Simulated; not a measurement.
# CaCu2S2: what the settings do to the optical spectrum, part 2 of 2

Settings are changed, step by step, from a base run on CaCu2S2.

DFT, PBE, plane-wave PAW, default files, scalar-relativistic, independent-particle optical response without local fields.

So far, electronic dielectric constant ε∞, mean over x, y and z (by symmetry where fewer were run): step 2 (spectrum) 8.79.

### Step 6. Scissors of 1.6 eV

input.yaml

```yaml
crystal:
  lattice:
    - [3.9399999606, 0.0, 0.0]
    - [-1.9699999803, 3.4121400568, 0.0]
    - [0.0, 0.0, 6.523]
  atoms:
    - { symbol: Cu, position: [0.6666666667, 0.3333333333, 0.62351] }
    - { symbol: Cu, position: [0.3333333333, 0.6666666667, 0.37649] }
    - { symbol: Ca, position: [0.0, 0.0, 0.0] }
    - { symbol: S, position: [0.6666666667, 0.3333333333, 0.2537] }
    - { symbol: S, position: [0.3333333333, 0.6666666667, 0.7463] }
kpoints:
  mp_grid: { grid: [7, 7, 4] }
scf:
  occupations: { method: fixed }
hamiltonian:
  xc: pbe
  pseudopotentials: { kind: paw }
output:
  optics:
    e_range: [0, 14]
    de: 0.05
    sigma: 0.1
    scissors: 1.6
    nscf_kmesh: { grid: [9, 9, 4] }
    bands: { spectra_wanted_up_to: 14 }
```

On the command line:

```console
$ dft run input.yaml --threads 4 --pin off --max-ram 8192MiB --backend cpu --events-out ev --progress --plain --runs-dir out
```

Numbers of over 12 decimals in the logs are rounded to 6 here.

Output:

```text
[...]
Crystal: 5 atoms, lattice volume = 87.694 Å³
Basis set: ecut = 420 eV, 1761 PW (Γ)
Bands: 36, of which v1, the nominal top of the filled ones, is band 30 counted from 1 (29 counted from 0)
[...]
k-points: 28 of 196
[...]
SCF 1 converged in 11 iterations: F = -16876.012622 eV  dr2 = 3.48e-12
[...]
SCF converged after 11 iterations
Free energy (F): -16876.012622 eV
[...]
Fermi energy:    9.987047 eV
[...]
(head of the table of spectra)
# eps_inf(xx yy zz) = 6.668272 6.668272 6.903292
# eps_inf_bands = all
# eps_inf_summed_bands(xx yy zz) = 6.555023 6.555023 6.790335
# eps_inf_completed(xx yy zz) = 6.668272 6.668272 6.903292
# k_sum = mesh_cells
# eps2_relative_error = 0.0015
# eps_inf_relative_error = 0.0038
# f_sum_n_eff(xx yy zz) = 23.559009 23.559009 23.609547 of n_electrons = 60.000000
# f_sum_n_eff_momentum_only(xx yy zz) = 23.373753 23.373753 23.380879
# n_bands = 58
# n_bands_set_by = photon_energy
# valid_up_to_ev = 19.467135
# evaluated_top_ev = 134.850000
# all_electron_strengths = true
# band_completion = completed
# lanczos_steps = 9
# wanted_up_to_ev = 14.000000
# change_inside_cells = 0.0002 (estimated)
```

It took 1.7 min on 4 threads of Intel Xeon at 2.50GHz (Skylake/Cascade Lake), shared host; peak memory 1.4 GiB; 6.4 min of CPU time.

Read-outs, printed or worked out from the files:

| Item | Value |
| --- | --- |
| electronic dielectric constant ε∞, mean over x, y and z (by symmetry where fewer were run) | 6.747 |
| absorption onset, first axis (α over 10⁴ cm⁻¹, or the direct gap if that lies higher) | 2.677 eV |
| main peak of Im epsilon, first axis | 5.162 eV |
| photocurrent from vertical transitions in a film 500 nm thick on a perfect mirror (two passes), AM1.5G, no front reflection, all carriers collected | 3.993 mA/cm² |
| least direct gap on the mesh | 2.677 eV |
| bands summed | 58 |
| spectra valid up to | 19.47 eV |
| electrons in the f-sum | 23.56 |

The runs together, line E ∥ x or y. The Im ε, E ∥ x or y by photon energy; read off at these points:

```tsv
photon energy (eV)	base run	scissors of 1.6 eV
0.50	0	0
1.00	0.0517	0
1.50	0.952	0
2.00	1.49	0
2.50	4.76	0.00198
2.90	8.88	0.776
3.00	8.44	0.881
3.50	10.0	1.34
4.00	7.86	3.17
4.50	7.75	8.88
4.60	8.15	8.44
5.00	5.92	8.91
5.15	5.61	10.3
5.50	4.75	7.94
6.00	8.08	7.26
6.50	8.64	6.40
7.00	9.10	5.01
7.50	6.18	7.97
7.90	7.38	8.40
8.00	7.32	8.50
8.50	5.86	8.69
8.65	5.71	9.12
9.00	4.88	6.11
9.50	2.79	7.38
10.00	2.11	5.94
10.50	1.95	5.26
11.00	1.84	3.19
11.50	1.86	2.15
12.00	1.66	2.01
12.50	1.56	1.86
13.00	1.22	1.85
13.50	1.08	1.68
14.00	0.986	1.75
```

ε∞ goes from 8.79 to 6.75, the least direct gap goes from 1.08 to 2.68 eV, the onset goes from 1.17 to 2.68 eV and the main peak goes from 3.56 to 5.16 eV, at about the same cost.

### Step 7. Scissors of 2 eV

input.yaml: that of step 6 with these lines changed.

```diff
@@ -23,3 +23,3 @@
     sigma: 0.1
-    scissors: 1.6
+    scissors: 2.0
     nscf_kmesh: { grid: [9, 9, 4] }
```

Output:

```text
[...]
Crystal: 5 atoms, lattice volume = 87.694 Å³
Basis set: ecut = 420 eV, 1761 PW (Γ)
Bands: 36, of which v1, the nominal top of the filled ones, is band 30 counted from 1 (29 counted from 0)
[...]
k-points: 28 of 196
[...]
SCF 1 converged in 11 iterations: F = -16876.012622 eV  dr2 = 3.48e-12
[...]
SCF converged after 11 iterations
Free energy (F): -16876.012622 eV
[...]
Fermi energy:    9.987047 eV
[...]
(head of the table of spectra)
# eps_inf(xx yy zz) = 6.342365 6.342365 6.558049
# eps_inf_bands = all
# eps_inf_summed_bands(xx yy zz) = 6.226349 6.226349 6.442828
# eps_inf_completed(xx yy zz) = 6.342365 6.342365 6.558049
# k_sum = mesh_cells
# eps2_relative_error = 0.0015
# eps_inf_relative_error = 0.0039
# f_sum_n_eff(xx yy zz) = 23.407054 23.407054 23.469674 of n_electrons = 60.000000
# f_sum_n_eff_momentum_only(xx yy zz) = 23.200768 23.200768 23.232641
# n_bands = 57
# n_bands_set_by = photon_energy
# valid_up_to_ev = 19.590961
# evaluated_top_ev = 134.250000
# all_electron_strengths = true
# band_completion = completed
# lanczos_steps = 9
# wanted_up_to_ev = 14.000000
# change_inside_cells = 0.0002 (estimated)
```

Elapsed: 1.7 min, on 4 threads; peak memory 1.3 GiB; 6.5 min of CPU time.

Numbers from this step:

| Item | Value |
| --- | --- |
| electronic dielectric constant ε∞, mean over x, y and z (by symmetry where fewer were run) | 6.414 |
| absorption onset, first axis (α over 10⁴ cm⁻¹, or the direct gap if that lies higher) | 3.077 eV |
| main peak of Im epsilon, first axis | 5.562 eV |
| photocurrent from vertical transitions in a film 500 nm thick on a perfect mirror (two passes), AM1.5G, no front reflection, all carriers collected | 1.405 mA/cm² |
| least direct gap on the mesh | 3.077 eV |
| bands summed | 57 |
| spectra valid up to | 19.59 eV |
| electrons in the f-sum | 23.41 |

The runs together, line E ∥ x or y. Table of Im ε, E ∥ x or y by photon energy; read off at these points:

```tsv
photon energy (eV)	base run	scissors of 2 eV
0.50	0	0
1.00	0.0517	0
1.50	0.952	0
2.00	1.49	0
2.50	4.76	0
2.90	8.88	0.00198
3.00	8.44	0.0514
3.50	10.0	0.951
4.00	7.86	1.49
4.50	7.75	4.76
4.60	8.15	6.14
5.00	5.92	8.44
5.50	4.75	10.0
6.00	8.08	7.86
6.50	8.64	7.75
7.00	9.10	5.92
7.50	6.18	4.75
7.90	7.38	7.97
8.00	7.32	8.08
8.50	5.86	8.64
9.00	4.88	9.10
9.50	2.79	6.18
10.00	2.11	7.32
10.50	1.95	5.86
11.00	1.84	4.88
11.50	1.86	2.79
12.00	1.66	2.11
12.50	1.56	1.95
13.00	1.22	1.84
13.50	1.08	1.86
14.00	0.986	1.66
```

ε∞ goes from 8.79 to 6.41, the least direct gap goes from 1.08 to 3.08 eV, the onset goes from 1.17 to 3.08 eV and the main peak goes from 3.56 to 5.56 eV, at about the same cost.

### Step 8. Runs side by side

Times are for 4 threads of Intel Xeon at 2.50GHz (Skylake/Cascade Lake), shared host. The series side by side:

```tsv
no.	run	least direct gap on the mesh (eV)	absorption onset, first axis (α over 10⁴ cm⁻¹, or the direct gap if that lies higher) (eV)	electronic dielectric constant ε∞, mean over x, y and z (by symmetry where fewer were run)	main peak of Im epsilon, first axis (eV)	time	memory (GiB)
1	spectrum	1.077	1.174	8.791	3.562	2.1 min	1.4
2	scissors of 0.4 eV	1.477	1.530	8.122	3.962	1.9 min	1.4
3	scissors of 0.8 eV	1.877	1.905	7.581	4.362	1.8 min	1.4
4	scissors of 1.2 eV	2.277	2.287	7.131	4.762	100 s	1.4
5	scissors of 1.6 eV	2.677	2.677	6.747	5.162	1.7 min	1.4
6	scissors of 2 eV	3.077	3.077	6.414	5.562	1.7 min	1.3
```

### Step 9. What came out

* electronic dielectric constant ε∞, mean over x, y and z (by symmetry where fewer were run) (independent particles): 8.79
* absorption onset, first axis (α over 10⁴ cm⁻¹, or the direct gap if that lies higher): 1.17 eV
* main peak of Im epsilon, first axis: 3.56 eV
* photocurrent from vertical transitions in a film 500 nm thick on a perfect mirror (two passes), AM1.5G, no front reflection, all carriers collected: 39.9 mA/cm²

**Reading.** ε∞ moves most in “scissors of 2 eV” (-27 %), “scissors of 1.6 eV” (-23 %) and “scissors of 1.2 eV” (-19 %). The absorption coefficient passes 10⁴ cm⁻¹ at 1.17 eV, in the infrared, so it absorbs across the visible. Across the runs of step 8 the least direct gap on the mesh runs from 1.08 eV (spectrum) to 3.08 eV (scissors of 2 eV). Excitons and phonon-assisted transitions are missing, and so are local fields; PBE gaps are as a rule too small, which pulls the onset down and ε∞ up. In the base run ε includes the program's bounded estimate of what the bands above those summed add.

[Logs are printed without paths, hosts, clocks, repeated set-up lines and the standing remarks that a program may print on its own settings, such as how far it seeks lower states.]

[Hosts, paths, dates, database ids (printed as entryN), source tags and the programs' standing remarks are cut or masked in the printed files.]
